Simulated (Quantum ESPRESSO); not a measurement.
**CsI (Pm-3m): zone-centre phonons**

Which modes does CsI (Pm-3m) have at the zone centre?

Program: Quantum ESPRESSO 7.5. Level of theory: DFT LDA, scalar-relativistic, plane waves, PseudoDojo norm-conserving pseudopotentials. Results are calculated unless marked as measured.

## 1. Starting point

The structure is cubic, space group Pm-3m (No. 221). Conventional cell: a = 4.567 Å, b = 4.567 Å, c = 4.567 Å, α = 90.00°, β = 90.00°, γ = 90.00°. Nearest to Cs lie 8 I at 3.95 Å. Nearest to I lie 8 Cs at 3.95 Å. Farther neighbours and most contacts between anions are not listed.

## 2. A probe with smearing

Before anything dear is run, a loose run with smearing shows whether this is a metal and how far the cell is from rest.

The input, probe.in:

```
&control
   calculation = 'scf'
   prefix = 'x'
   outdir = './tmp'
   pseudo_dir = './pseudo'
   tprnfor = .true.
   tstress = .true.
   verbosity = 'high'
/
&system
   ibrav = 0
   nat = 2
   ntyp = 2
   ecutwfc = 70.0
   occupations = 'smearing'
   smearing = 'gaussian'
   degauss = 0.01
/
&electrons
   conv_thr = 1.0d-07
   mixing_beta = 0.7
   electron_maxstep = 100
/
ATOMIC_SPECIES
 Cs    132.9055  Cs.upf
 I     126.9045  I.upf
CELL_PARAMETERS angstrom
     4.566700000    0.000000000    0.000000000
     0.000000000    4.566700000    0.000000000
     0.000000000    0.000000000    4.566700000
ATOMIC_POSITIONS crystal
 Cs     0.000000000   0.000000000   0.000000000
 I      0.500000000   0.500000000   0.500000000
K_POINTS automatic
 4 4 4 0 0 0
```

Command:

```
$ OMP_NUM_THREADS=1 mpirun -n 4 pw.x -nk 4 -in probe.in > probe.out
```

The program printed:

```text
[banners, grids, parts of the stress and lines that vanish by symmetry left out]
Program PWSCF v.7.5
     Message from routine setup:
     using ibrav=0 with symmetry is DISCOURAGED, use correct ibrav instead
[...]
kinetic-energy cutoff     =      70.0000  Ry
     charge density cutoff     =     280.0000  Ry
     scf convergence threshold =      1.0E-07
[...]
Exchange-correlation= SLA  PW   NOGX NOGC
                           (   1   4   0   0   0   0   0)
[...]
48 Sym. Ops., with inversion, found
[...]
(     0          1          0      )
                  (     0          0          1      )
[...]
(  0.0000000  1.0000000  0.0000000 )
                  (  0.0000000  0.0000000  1.0000000 )
[...]
(     0         -1          0      )
                  (     0          0          1      )
[...]
(  0.0000000 -1.0000000  0.0000000 )
[...]
(     0          0          1      )
                  (     1          0          0      )
[...]
( -1.0000000  0.0000000  0.0000000 )
                  (  0.0000000  1.0000000  0.0000000 )
[...]
number of k points=    10  Gaussian smearing, width (Ry)=  0.0100
[...]
End of self-consistent calculation
[...]
the Fermi energy is     4.2552 ev
!    total energy              =     -73.13614413 Ry
[...]
convergence has been achieved in   5 iterations
[...]
atom    1 type  1   force =     0.00000000    0.00000000    0.00000000
     atom    2 type  2   force =     0.00000000    0.00000000    0.00000000
[...]
Total force =     0.000000     Total SCF correction =     0.000000
[...]
total   stress  (Ry/bohr**3)                   (kbar)     P=      -14.03
[...]
XML data file, charge density, pseudopotentials, collected wavefunctions

   JOB DONE.
```

Run time: 12 s. Hardware: 4 MPI ranks of Intel Xeon at 2.50GHz (Skylake/Cascade Lake), shared host; 35 s of CPU time.

Numbers from this step:

| Item | Value |
| --- | --- |
| volume per atom | 47.62 Å³ |
| pressure | -1.403 GPa |
| gap on the k-mesh | 3.523 eV |

A gap of 3.5 eV opens on this mesh, so the crystal is taken as an insulator; the start stands at -1.4 GPa.

## 3. Relaxing the cell and atoms

The relaxation runs at a cutoff a fifth above that of the response, since stress converges more slowly with the basis than frequencies do. Forces and stress are brought to rest with tight thresholds.

The input, relax.in:

```
&control
   calculation = 'vc-relax'
   prefix = 'x'
   outdir = './tmp'
   pseudo_dir = './pseudo'
   tprnfor = .true.
   tstress = .true.
   forc_conv_thr = 2.0d-05
   etot_conv_thr = 1.0d-07
   nstep = 40
/
&system
   ibrav = 0
   nat = 2
   ntyp = 2
   ecutwfc = 84
   occupations = 'fixed'
   nbnd = 10
/
&electrons
   conv_thr = 1.0d-11
   mixing_beta = 0.7
   electron_maxstep = 100
/
&ions
/
&cell
   press_conv_thr = 0.2
/
ATOMIC_SPECIES
 Cs    132.9055  Cs.upf
 I     126.9045  I.upf
CELL_PARAMETERS angstrom
     4.566700000    0.000000000    0.000000000
     0.000000000    4.566700000    0.000000000
     0.000000000    0.000000000    4.566700000
ATOMIC_POSITIONS crystal
 Cs     0.000000000   0.000000000   0.000000000
 I      0.500000000   0.500000000   0.500000000
K_POINTS automatic
 4 4 4 0 0 0
```

Command:

```
$ OMP_NUM_THREADS=1 mpirun -n 4 pw.x -nk 4 -in relax.in > relax.out
```

The program printed:

```text
[banners, grids, parts of the stress and lines that vanish by symmetry left out]
[banner, memory and clock lines left out]
Program PWSCF v.7.5

[...]
kinetic-energy cutoff     =      84.0000  Ry
     charge density cutoff     =     336.0000  Ry
     scf convergence threshold =      1.0E-11
[...]
energy convergence thresh.=      1.0E-07
     force convergence thresh. =      2.0E-05
     press convergence thresh. =      2.0E-01
     Exchange-correlation= SLA  PW   NOGX NOGC
                           (   1   4   0   0   0   0   0)
[...]
48 Sym. Ops., with inversion, found
[...]
number of k points=    10
[...]
End of self-consistent calculation
[...]
highest occupied, lowest unoccupied level (ev):     2.8673    6.3912
!    total energy              =     -73.13616843 Ry
[...]
convergence has been achieved in   9 iterations
[...]
atom    1 type  1   force =     0.00000000    0.00000000    0.00000000
     atom    2 type  2   force =     0.00000000    0.00000000    0.00000000
     Total force =     0.000000     Total SCF correction =     0.000000
[...]
total   stress  (Ry/bohr**3)                   (kbar)     P=      -14.00
[...]
number of bfgs steps    =   0
[...]
CELL_PARAMETERS (angstrom)
[...]
ATOMIC_POSITIONS (crystal)
Cs               0.0000000000        0.0000000000        0.0000000000
I                0.5000000000        0.5000000000        0.5000000000
[...]
New effective cutoffs (rho, wfc):  337.16   84.36
[...]
End of self-consistent calculation
[...]
highest occupied, lowest unoccupied level (ev):     2.9267    6.4742
!    total energy              =     -73.13659400 Ry
[...]
convergence has been achieved in   7 iterations
[...]
atom    1 type  1   force =     0.00000000    0.00000000    0.00000000
     atom    2 type  2   force =     0.00000000    0.00000000    0.00000000
     Total force =     0.000000     Total SCF correction =     0.000000
[...]
total   stress  (Ry/bohr**3)                   (kbar)     P=      -13.34
[...]
number of bfgs steps    =   1
[...]
WARNING: bfgs curvature condition failed, Theta= 0.844
[...]
CELL_PARAMETERS (angstrom)
[...]
ATOMIC_POSITIONS (crystal)
Cs               0.0000000000        0.0000000000        0.0000000000
I                0.5000000000        0.5000000000        0.5000000000
[...]
New effective cutoffs (rho, wfc):  339.58   84.96
[...]
End of self-consistent calculation
[...]
highest occupied, lowest unoccupied level (ev):     3.0170    6.6007
!    total energy              =     -73.13718885 Ry
[...]
convergence has been achieved in  10 iterations
[...]
atom    1 type  1   force =     0.00000000    0.00000000    0.00000000
     atom    2 type  2   force =     0.00000000    0.00000000    0.00000000
     Total force =     0.000000     Total SCF correction =     0.000000
[...]
total   stress  (Ry/bohr**3)                   (kbar)     P=      -12.29
[...]
number of bfgs steps    =   2
[...]
CELL_PARAMETERS (angstrom)
[...]
ATOMIC_POSITIONS (crystal)
[...]
New effective cutoffs (rho, wfc):  343.27   85.89
[...]
End of self-consistent calculation
[...]
convergence has been achieved in   9 iterations
[...]
atom    1 type  1   force =     0.00000000    0.00000000    0.00000000
     atom    2 type  2   force =     0.00000000    0.00000000    0.00000000
     Total force =     0.000000     Total SCF correction =     0.000000
[...]
total   stress  (Ry/bohr**3)                   (kbar)     P=       -2.32
[...]
number of bfgs steps    =   5
[...]
New effective cutoffs (rho, wfc):  361.45   90.43
[...]
highest occupied, lowest unoccupied level (ev):     3.8538    7.6522
!    total energy              =     -73.13973639 Ry
[...]
convergence has been achieved in   7 iterations
[...]
atom    1 type  1   force =     0.00000000    0.00000000    0.00000000
     atom    2 type  2   force =     0.00000000    0.00000000    0.00000000
     Total force =     0.000000     Total SCF correction =     0.000000
[...]
total   stress  (Ry/bohr**3)                   (kbar)     P=        0.28
[...]
number of bfgs steps    =   6
[...]
New effective cutoffs (rho, wfc):  361.04   90.33
[...]
highest occupied, lowest unoccupied level (ev):     3.8378    7.6395
!    total energy              =     -73.13973729 Ry
[...]
convergence has been achieved in   8 iterations
[...]
atom    1 type  1   force =     0.00000000    0.00000000    0.00000000
     atom    2 type  2   force =     0.00000000    0.00000000    0.00000000
     Total force =     0.000000     Total SCF correction =     0.000000
[...]
total   stress  (Ry/bohr**3)                   (kbar)     P=       -0.01
[...]
number of bfgs steps    =   7
[...]
small trust_radius: resetting bfgs history
[...]
CELL_PARAMETERS (angstrom)
[...]
ATOMIC_POSITIONS (crystal)
[...]
New effective cutoffs (rho, wfc):  361.04   90.33
[...]
End of self-consistent calculation
[...]
highest occupied, lowest unoccupied level (ev):     3.8378    7.6396
!    total energy              =     -73.13973729 Ry
[...]
convergence has been achieved in   2 iterations
[...]
atom    1 type  1   force =     0.00000000    0.00000000    0.00000000
     atom    2 type  2   force =     0.00000000    0.00000000    0.00000000
     Total force =     0.000000     Total SCF correction =     0.000000
[...]
total   stress  (Ry/bohr**3)                   (kbar)     P=       -0.01
[...]
bfgs converged in   9 scf cycles and   8 bfgs steps
[...]
End of BFGS Geometry Optimization
     Final enthalpy           =     -73.1397372874 Ry
     File ./tmp/x.bfgs deleted, as requested
[...]
CELL_PARAMETERS (angstrom)
[...]
ATOMIC_POSITIONS (crystal)
Cs               0.0000000000        0.0000000000        0.0000000000
I                0.5000000000        0.5000000000        0.5000000000
[...]
Final scf calculation at the relaxed structure.
[...]
kinetic-energy cutoff     =      84.0000  Ry
     charge density cutoff     =     336.0000  Ry
     scf convergence threshold =      1.0E-13
[...]
press convergence thresh. =      2.0E-01
     Exchange-correlation= SLA  PW   NOGX NOGC
                           (   1   4   0   0   0   0   0)
[...]
48 Sym. Ops., with inversion, found
[...]
number of k points=    10
[...]
c_bands:  1 eigenvalues not converged
     c_bands:  2 eigenvalues not converged
[...]
End of self-consistent calculation
[...]
highest occupied, lowest unoccupied level (ev):     3.8378    7.6396
!    total energy              =     -73.13972321 Ry
[...]
convergence has been achieved in  10 iterations
[...]
atom    1 type  1   force =     0.00000000    0.00000000    0.00000000
     atom    2 type  2   force =     0.00000000    0.00000000    0.00000000
     Total force =     0.000000     Total SCF correction =     0.000000
[...]
total   stress  (Ry/bohr**3)                   (kbar)     P=       -0.02
[...]
XML data file, charge density, pseudopotentials, collected wavefunctions
```

It took 3 min on 4 MPI ranks; 9.2 min of CPU time.

The steps of the relaxation:

| step | energy less that of the first step (eV) | largest force (eV/Å) | pressure (GPa) | volume (Å³) |
| --- | --- | --- | --- | --- |
| 1 | 0.0000 | 0.0000 | -1.40 | 95.24 |
| 2 | -0.0058 | 0.0000 | -1.33 | 94.56 |
| 3 | -0.0139 | 0.0000 | -1.23 | 93.55 |
| 4 | -0.0246 | 0.0000 | -1.06 | 92.04 |
| 5 | -0.0373 | 0.0000 | -0.76 | 89.82 |
| 6 | -0.0477 | 0.0000 | -0.23 | 86.55 |
| 7 | -0.0485 | 0.0000 | 0.03 | 85.19 |
| 8 | -0.0486 | 0.0000 | 0.00 | 85.33 |
| 9 | -0.0486 | 0.0000 | 0.00 | 85.33 |
| 10 | -0.0484 | 0.0000 | 0.00 | 85.33 |

| conventional cell, symmetrised | before | after | change |
| --- | --- | --- | --- |
| a (Å) | 4.567 | 4.403 | -3.6 % |
| b (Å) | 4.567 | 4.403 | -3.6 % |
| c (Å) | 4.567 | 4.403 | -3.6 % |
| volume (Å³/atom) | 47.62 | 42.67 | -10.4 % |

The relaxed structure:

```
CELL_PARAMETERS angstrom
4.40255 0.00000 0.00000
0.00000 4.40255 0.00000
0.00000 0.00000 4.40255
ATOMIC_POSITIONS crystal
Cs 0.00000 0.00000 0.00000
I 0.50000 0.50000 0.50000
```

The last row of the table of steps is pw.x's closing run on a basis chosen anew for the final cell, so its energy can jump.

This step gave:

```yaml
volume_per_atom: 42.67 Å³
pressure: -0.002 GPa
gap_on_the_k_mesh: 3.802 eV
```

The volume changes by -10.4 % from the cell with which this run began.

## 4. Ground state

Perturbation theory inherits every error of the wavefunctions, so the threshold is set near the limit of the arithmetic. With a gap, occupations are fixed, which also allows the response to an electric field.

The input, scf.in:

```
&control
   calculation = 'scf'
   prefix = 'x'
   outdir = './tmp'
   pseudo_dir = './pseudo'
   tprnfor = .true.
   tstress = .true.
/
&system
   ibrav = 0
   nat = 2
   ntyp = 2
   ecutwfc = 70.0
   occupations = 'fixed'
   nbnd = 10
/
&electrons
   conv_thr = 1.0d-12
   mixing_beta = 0.7
   electron_maxstep = 100
/
ATOMIC_SPECIES
 Cs    132.9055  Cs.upf
 I     126.9045  I.upf
CELL_PARAMETERS angstrom
     4.402551270    0.000000000    0.000000000
     0.000000000    4.402551270    0.000000000
     0.000000000    0.000000000    4.402551270
ATOMIC_POSITIONS crystal
 Cs     0.000000000   0.000000000   0.000000000
 I      0.500000000   0.500000000   0.500000000
K_POINTS automatic
 4 4 4 0 0 0
```

Command:

```
$ OMP_NUM_THREADS=1 mpirun -n 4 pw.x -nk 4 -in scf.in > scf.out
```

The program printed:

```text
[banners, grids, parts of the stress and lines that vanish by symmetry left out]
[banner, memory and clock lines left out]
Program PWSCF v.7.5

[...]
kinetic-energy cutoff     =      70.0000  Ry
     charge density cutoff     =     280.0000  Ry
     scf convergence threshold =      1.0E-12
[...]
Exchange-correlation= SLA  PW   NOGX NOGC
                           (   1   4   0   0   0   0   0)
[...]
48 Sym. Ops., with inversion, found
[...]
number of k points=    10
[...]
End of self-consistent calculation
[...]
highest occupied, lowest unoccupied level (ev):     3.8379    7.6398
!    total energy              =     -73.13969772 Ry
[...]
convergence has been achieved in  11 iterations
[...]
atom    1 type  1   force =     0.00000000    0.00000000    0.00000000
     atom    2 type  2   force =     0.00000000    0.00000000    0.00000000
     Total force =     0.000000     Total SCF correction =     0.000000
[...]
total   stress  (Ry/bohr**3)                   (kbar)     P=       -0.03
[...]
XML data file, charge density, pseudopotentials, collected wavefunctions
```

Elapsed: 20 s, on 4 MPI ranks.

This step gave:

```yaml
pressure: -0.003000 GPa
```

The cell stands at -0.0030 GPa, close enough for phonons.

(Part 1 of 2 ends here.)

[Host names and launcher messages were left out of these logs when they were recorded.]

[Logs are printed without paths, hosts, clocks, repeated set-up lines and the standing remarks that a program may print on its own settings, such as how far it seeks lower states.]

[Hosts, paths, dates, database ids (printed as entryN), source tags and the programs' standing remarks are cut or masked in the printed files.]
